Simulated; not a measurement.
# Li_i (6-fold void) in Li6MgBr8 (Fm-3m), charge +1, part 2 of 2

Wanted: the geometry of Li_i (6-fold void) at charge +1 in Li6MgBr8 (Fm-3m), and the states that it brings. We take a cell of 60 host atoms with 1 Li put in.

Plane-wave PAW DFT, PBEsol; relaxation and single points of a defect supercell at fixed charge in a uniform background.

So far: The starting structure; Geometry, PBEsol.

### 3. Levels and charges at this geometry

Level of this step: plane-wave PAW DFT, PBEsol; single point of a charged defect supercell on the structure relaxed with PBEsol.

The relaxed structure is kept and the sampling changed to a 2×2×2 shifted mesh. This run also reports how far each state near the gap is spread.

The sampling is now a 2×2×2 shifted mesh.

qp1.point/input.yaml

```yaml
crystal:
  checkpoint: "../qp1.relax.run"
  host: checkpoint
total_charge: 1
basis:
  ecutwfc: 420
  xc_grid: 2
hamiltonian:
  xc: pbesol
kpoints:
  mp_grid: { grid: [2, 2, 2], shift: [0.5, 0.5, 0.5] }
scf:
  occupations: { method: fermi_dirac, width: 0.01 }
  max_iter: 100
output:
  forces: true
  eigenvalues: true
  charged_corrections:
    epsilon: 3.52
    static_epsilon: 11.03
    defect_position: [0.5, 0.5, 0.5]
  eigenstates: { localisation: true }
  populations: true
  band_densities: [{ bands: [v1, v1] }, { bands: [c1, c1] }]
  write_density: true
  write_potential: true
  volumetric_format: npy
checkpoint:
  read: "../qp1.relax.run"
  write: "../qp1.point.run"
  compress: false
  write_wavefunctions: false
  write_every: 100000
```

Run with:

```console
dft run input.yaml --threads 4 --pin off --max-ram 7536MiB --backend cpu --events-out ev --progress --plain --runs-dir out
```

Numbers of over 12 decimals in the logs are rounded to 6 here.

The log of the run:

```text
[...]
crystal.checkpoint: the structure is that of <dir>, a `relax` run, at its step 4: its result, under pbesol at a charge of 1 e; 61 atoms read, 0 with a starting moment; crystal.structure_sha256 for this input is
[...]
Crystal: 61 atoms, lattice volume = 1276.281 Å³
Basis set: ecut = 420 eV, 24885 PW (Γ), exchange–correlation on 150×150×150 points (8 copies of the dense FFT grid, shifted against one another)
Bands: 230, of which v1, the nominal top of the filled ones, is band 169 counted from 1 (168 counted from 0)
Symmetry: 1 space group operations
[...]
k-points: 4 of 8 (time reversal used)
[...]
SCF iter   6: F=-100389.453377 eV  HF=-100389.453377 eV  |F-HF|=1.80e-9  |Δ(HF+E_count)|=   8.21e-8  Δρ=4.44e-7  dr2=4.03e-9  ethr=2.96e-11  ⟨swp⟩=28.0  Hψ=8541  notcnv=0
SCF 1 converged in 6 iterations: F = -100389.453377 eV  dr2 = 4.03e-9
[...]
SCF converged after 6 iterations
Free energy (F): -100389.453377 eV
[...]
Internal energy: -100389.453377 eV  (E = F + TS)
E sigma→0 (E₀):  -100389.453377 eV
Fermi energy:    4.986135 eV
[...]
--- Forces (eV/Å), atoms counted from 1 ---
  atom   1  Li    -0.00303144     0.00872814    -0.00628072
  atom   2  Li     0.00814538     0.00399561    -0.00242860
  [... 4 atoms left out ...]
  atom   7  Li     0.00384650    -0.00028924     0.00310520
  [... 8 atoms left out ...]
  atom  16  Li    -0.00254119     0.00502841     0.00297247
  [... 2 atoms left out ...]
  atom  19  Li     0.00265797     0.00113850    -0.00059583
  [... 19 atoms left out ...]
  atom  39  Br     0.00452978     0.01278154    -0.00028510
  [... 4 atoms left out ...]
  atom  44  Br    -0.00834256    -0.00551334    -0.00134694
  [... 1 atom left out ...]
  atom  46  Br     0.00152547    -0.01251759    -0.00161749
  [... 5 atoms left out ...]
  atom  52  Br     0.00626624    -0.00001989    -0.00716463
  [... 3 atoms left out ...]
  atom  56  Br     0.00084463    -0.00470602     0.00852074
  [... 3 atoms left out ...]
  atom  60  Br    -0.00062174    -0.01641022     0.00689424
  atom  61  Li    -0.00652798     0.01263920    -0.00390042
  max |Σ_I F_I| component: 3.71e-5 eV/Å
--- Charged-cell corrections in eV (Makov–Payne, q = +1.000 e, ε = 3.520 of the electrons, 11.030 with the ions) ---
[...]
E_corr1          = +0.535018  (monopole, q²α_M/2εL)
  F Makov-Payne    = n/a  (the rows are of the electrons' constant alone; dft place-levels tells what screens the charge)
[...]
--- Band table (eV) ---
[...]
[... further k-points left out ...]
--- Löwdin populations: 61 sites ---
  site symbol       q [e]
     0     Li      2.3915
     1     Li      2.3935
  [... 4 atoms left out ...]
     6     Li      2.3935
  [... 8 atoms left out ...]
    15     Li      2.3934
  [... 2 atoms left out ...]
    18     Li      2.3933
  [... 19 atoms left out ...]
    38     Br      7.5519
  [... 4 atoms left out ...]
    43     Br      7.5520
  [... 1 atom left out ...]
    45     Br      7.5519
  [... 5 atoms left out ...]
    51     Br      7.5519
  [... 3 atoms left out ...]
    55     Br      7.5519
  [... 3 atoms left out ...]
    59     Br      7.5519
    60     Li      2.3789
  spilling = 0.007167 (of n_electrons = 338.000000)
--- Band densities, each state counted as filled ---
  window                                       electrons  max residual (eV)  cut levels
  bands: [v1, v1]                               2.000000             2.9e-9           3
  bands: [c1, c1]                               2.000000             1.8e-4           0
```

The job ended after 65 s (4 threads of Intel Xeon 6975P-C (Granite Rapids), shared host; peak memory 4.9 GiB; 3.7 min of CPU time).

In the SCF lines HF is the Harris–Foulkes energy and dr2 the Hartree energy of the density residual, in eV; the loop may stop once dr2 is under the threshold and the program's other checks hold. Hψ counts applications of the Hamiltonian.

Under PBEsol at a 2×2×2 shifted mesh the largest force component on this structure is 0.02 eV/Å.

From eigenstates.tsv, first k-point; energies on the run's zero. The participation number counts the atoms that a state is spread over, of 61; bands count from 0.

```tsv
spin	band	energy (eV)	occupation	participation	largest share on	share
both	163	2.196	2.00	34.0	Br36	0.05
both	164	2.341	2.00	30.7	Br30	0.05
both	165	2.342	2.00	30.3	Br53	0.05
both	166	2.343	2.00	30.5	Br29	0.05
both	167	2.417	2.00	33.2	Br37	0.05
both	168	2.418	2.00	32.6	Br32	0.05
both	169	7.548	0.00	23.0	Mg28	0.09
both	170	8.173	0.00	57.2	Li61	0.04
both	171	8.294	0.00	55.1	Mg28	0.03
both	172	8.355	0.00	11.2	Mg28	0.25
both	173	8.357	0.00	11.2	Mg27	0.19
```

Under PBEsol at the first k-point of a 2×2×2 shifted mesh, the highest filled state is spread over 33 of 61 atoms, and the lowest empty one, 5.13 eV above it, is spread over 23 of 61 atoms.

Valence electrons by atom (Löwdin), nearest atoms first, with the excess over far atoms of the same element, which can also hold differences between inequivalent host sites (the log counts sites from 0):

```tsv
atom	distance from the centre (Å)	electrons	excess
Li61	0.01	2.379	-0.013
Br44	2.70	7.552	0.004
Br52	2.70	7.552	0.004
Br39	2.70	7.552	0.004
Br46	2.71	7.552	0.004
Br56	2.71	7.552	0.004
Br60	2.71	7.552	0.004
Li19	3.90	2.393	0.002
```

Smooth density of the highest filled band in the ac plane at fractional y = 0.500, through the centre, with atoms of Li and Mg and Br within 0.45 Å of it.

Ten even steps from '_' (-0.54 × 1e-3 Å⁻³) to '@' (9.83 × 1e-3 Å⁻³), each cell a mean:
```
________..==**--==%%++::..__________..--**++::**##--..______
________..::--==++==--..______________..::==++++==..________
..__________..::::....______....________....::::..________..
==::..__________________..::::::::..__________________..::--
%%++--..______________..--++++====--..______________..::++@@
::==--..______________..==%%==__****::..____________..--++==
--**==::..____________..==**----##**::..____________..::==--
@@##--..______________....----====--..________________..==##
==--..______........______..........______........____..::==
....______..==++==::..________________..::==++==::..____....
________..--##@@##==::________________..==##@@##==..________
________..--==..::--::..______________..--==..::--::..______
________..--==++**++::..______________..--==++**++::..______
..______..::++%%%%++::________________..::++%%%%==::________
::....____..::----::..______....________..::----..______..::
**==::________....______..::::::::..________....______..--**
%%**--..______________..--++++====--..______________..--**@@
__====::..____________..==%%==__****--..____________..--++::
####==::..____________..--**----##**::..____________..::==**
##++--..________________..----====--..________________..--**
::....______......________..........______......________..::
__________..::----::..________________..::----::....________
________..--****====--..____________..::++**++++==::..______
________::++%%::..##++::..__________..==##**__==**--..______
```
Columns run along a (10.8 Å), rows up along c (10.8 Å). Atoms in or near the plane, at fractional coordinates: Li at (0.24, 0.75), Li at (0.75, 0.24), Li at (0.24, 0.24), Li at (0.75, 0.75), Mg at (0.00, 0.50), Mg at (0.50, 0.00), Br at (0.26, 0.00), Br at (0.75, 0.50), Br at (0.25, 0.50), Br at (0.74, 0.00), Br at (0.00, 0.26), Br at (0.50, 0.75), Br at (0.00, 0.74), Br at (0.50, 0.25) and more.

Smooth density of the lowest empty band in the ac plane at fractional y = 0.500, through the centre, with atoms of Li and Mg and Br within 0.45 Å of it.

Ten steps, logarithmic in the rise over the least value, from '_' (0.01 × 1e-2 Å⁻³) to '@' (2.41 × 1e-2 Å⁻³), each cell a mean:
```
++++********++==##%%==++%%%%%%@@%%%%##==##%%++==++******++++
****++++++++--==**++::**%%@@@@@@@@@@##====****--==++++++****
****++++++==::..::..::++##%%%%%%%%##**==........--==++++****
****++++==--::..__..::--==++++++++====--..____::--====++++**
**++--------::..____..__--++******==......____..::------==++
======........::..______++##**++##**--______::::....__--++==
####**::______..________--**++++**++..__..__....______==####
##**==......______::::----==++++==------::..____......::++##
==++++==--::______::==++****######**++==--..____..--====++==
%%%%%%##++::--++--::==**####%%%%%%####++--::====::==**##%%%%
%%%%@@%%**--**##**==++##%%########%%##**==++####++==##@@@@%%
@@%%@@@@##==##++++++**##%%##%%@@####%%##++++==****++%%@@@@@@
@@%%@@@@**==##**++++++##%%####%%######**++++**##**==%%@@@@%%
%%%%@@%%**::**##++--++####%%######%%##**--==****====##%%@@%%
######**==::..::....==**############**++--__::::..--++**####
++==----::..______::--==++++******++====--..____..::------==
%%##++..__..______..::..::==++++==--..::....______..__--##%%
==**++::______::..______==##++==****::______::..______==**++
++==--..::::......______==####**##**::______......::..::==++
**++====----::..__......::==++++==--::....____..----====++**
****++++====::______::==****######**++--..____..--==++++****
****++++++==::::==--::++##%%@@@@@@%%##==::====::--++++++****
++++******++==++####--**%%@@%%%%@@@@##==++##**====++****++++
++++**********--**%%++++%%%%@@@@%%%%##==##%%==++********++++
```
Columns run along a (10.8 Å), rows up along c (10.8 Å). Atoms in or near the plane, at fractional coordinates: Li at (0.24, 0.75), Li at (0.75, 0.24), Li at (0.24, 0.24), Li at (0.75, 0.75), Mg at (0.00, 0.50), Mg at (0.50, 0.00), Br at (0.26, 0.00), Br at (0.75, 0.50), Br at (0.25, 0.50), Br at (0.74, 0.00), Br at (0.00, 0.26), Br at (0.50, 0.75), Br at (0.00, 0.74), Br at (0.50, 0.25) and more.

Valence density in the ac plane at fractional y = 0.500, through the centre, with atoms of Li and Mg and Br within 0.45 Å of it. It is the smooth field of the valence electrons, not physical close to the nuclei.

Ten steps, logarithmic in the rise over the least value, from '0' (0 e/Å³) to '9' (20 e/Å³), each cell a mean:
```
000013333331137861123333320000
000002333321002210012333210000
000000122110001110001121100000
211000000000122221000000000012
332100242001233332100133001233
233210576101233233200376201233
233200354001233333100255101233
332100000000123332100000001233
221000011000011211000011000112
110001222210000000001222210001
531012333321002310012333321014
972123323331016740023323431148
861123333321015630023333321137
310012333210000100012333211012
111001111100001100001111100011
321100000000122221000000000123
333100121001233332100021001233
133210475101233233200366201232
333100465101233333100366101233
332100011000123332100011000123
110000011000012211000111000011
000001222210001100011222100000
000012333321015531123333310000
000013322332149971123323321000
```
Columns run along a (10.8 Å), rows up along c (10.8 Å). Atoms in or near the plane, at fractional coordinates: Li at (0.24, 0.75), Li at (0.75, 0.24), Li at (0.24, 0.24), Li at (0.75, 0.75), Mg at (0.00, 0.50), Mg at (0.50, 0.00), Br at (0.26, 0.00), Br at (0.75, 0.50), Br at (0.25, 0.50), Br at (0.74, 0.00), Br at (0.00, 0.26), Br at (0.50, 0.75), Br at (0.00, 0.74), Br at (0.50, 0.25) and more.

From the caveats of place-levels on the PBEsol run of this state at a 2×2×2 shifted mesh, each cut to its opening words:

- charge +1: it parts from the run at its places by a charge that spreads by about 3.6 Å along one vector (1.9 Å or more is wide), by its potential at epsilon 3.52, taken [...]
- charge +1: its alignment with the host at atomic sites is doubtful: the mean over the far sites moves by -0.0766 eV from their farther parts to their nearer, more than [...]

### 4. What came out

| Quantity | Value |
| --- | --- |
| charge | +1 |
| total moment | none, the run has no spin polarisation |
| energy gained in the first finished relaxation of this state as set up | 0.44 eV, from the start as set up |
| largest displacement from the places given at the start | 0.08 Å |
| neighbours of Li61 | Br 2.70, Br 2.70, Br 2.70, Br 2.71, Br 2.71, Br 2.72 Å |
| highest filled state at the first k-point | spread over 33 of 61 atoms |
| lowest empty state at the first k-point | 5.13 eV above it, spread over 23 of 61 atoms |

What this shows: At charge +1 the cell relaxes by 0.44 eV from its start (a figure that depends in part on that start) in its first finished relaxation; after the last one (PBEsol) atoms stand up to 0.08 Å from the places given at the start; at the first k-point the highest filled state is spread over 33 of 61 atoms and the lowest empty one lies 5.13 eV above it. place-levels (PBEsol) holds charge +1 at 0 μB, and puts (+1/0) at 4.76 eV (with band filling) (no change of the lowest state) above the valence top, with a gap of 4.68 eV. The energy fell by 0.437 eV from the randomly displaced start; against the sites as typed, Li24 ends farthest off, by 0.08 Å, once the mean shift is taken out. Against a neutral run at the same places, place-levels reads the difference in charge as wide (3.55 Å where it is widest against the cell, wide from 1.88 Å); the carrier so read can be that of either run. Keep in mind: PBEsol makes the gap too small and tends to spread out bound carriers.

[Logs are printed without paths, hosts, clocks, repeated set-up lines and the standing remarks that a program may print on its own settings, such as how far it seeks lower states.]

[Hosts, paths, dates, database ids (printed as entryN), source tags and the programs' standing remarks are cut or masked in the printed files.]

[A defect's name tells the site on which it was built; relaxed atoms can leave that site.]

[For some hosts the program warned that the k-mesh of the response run may be too coarse for force constants and the static dielectric constant; such warnings are not shown here.]
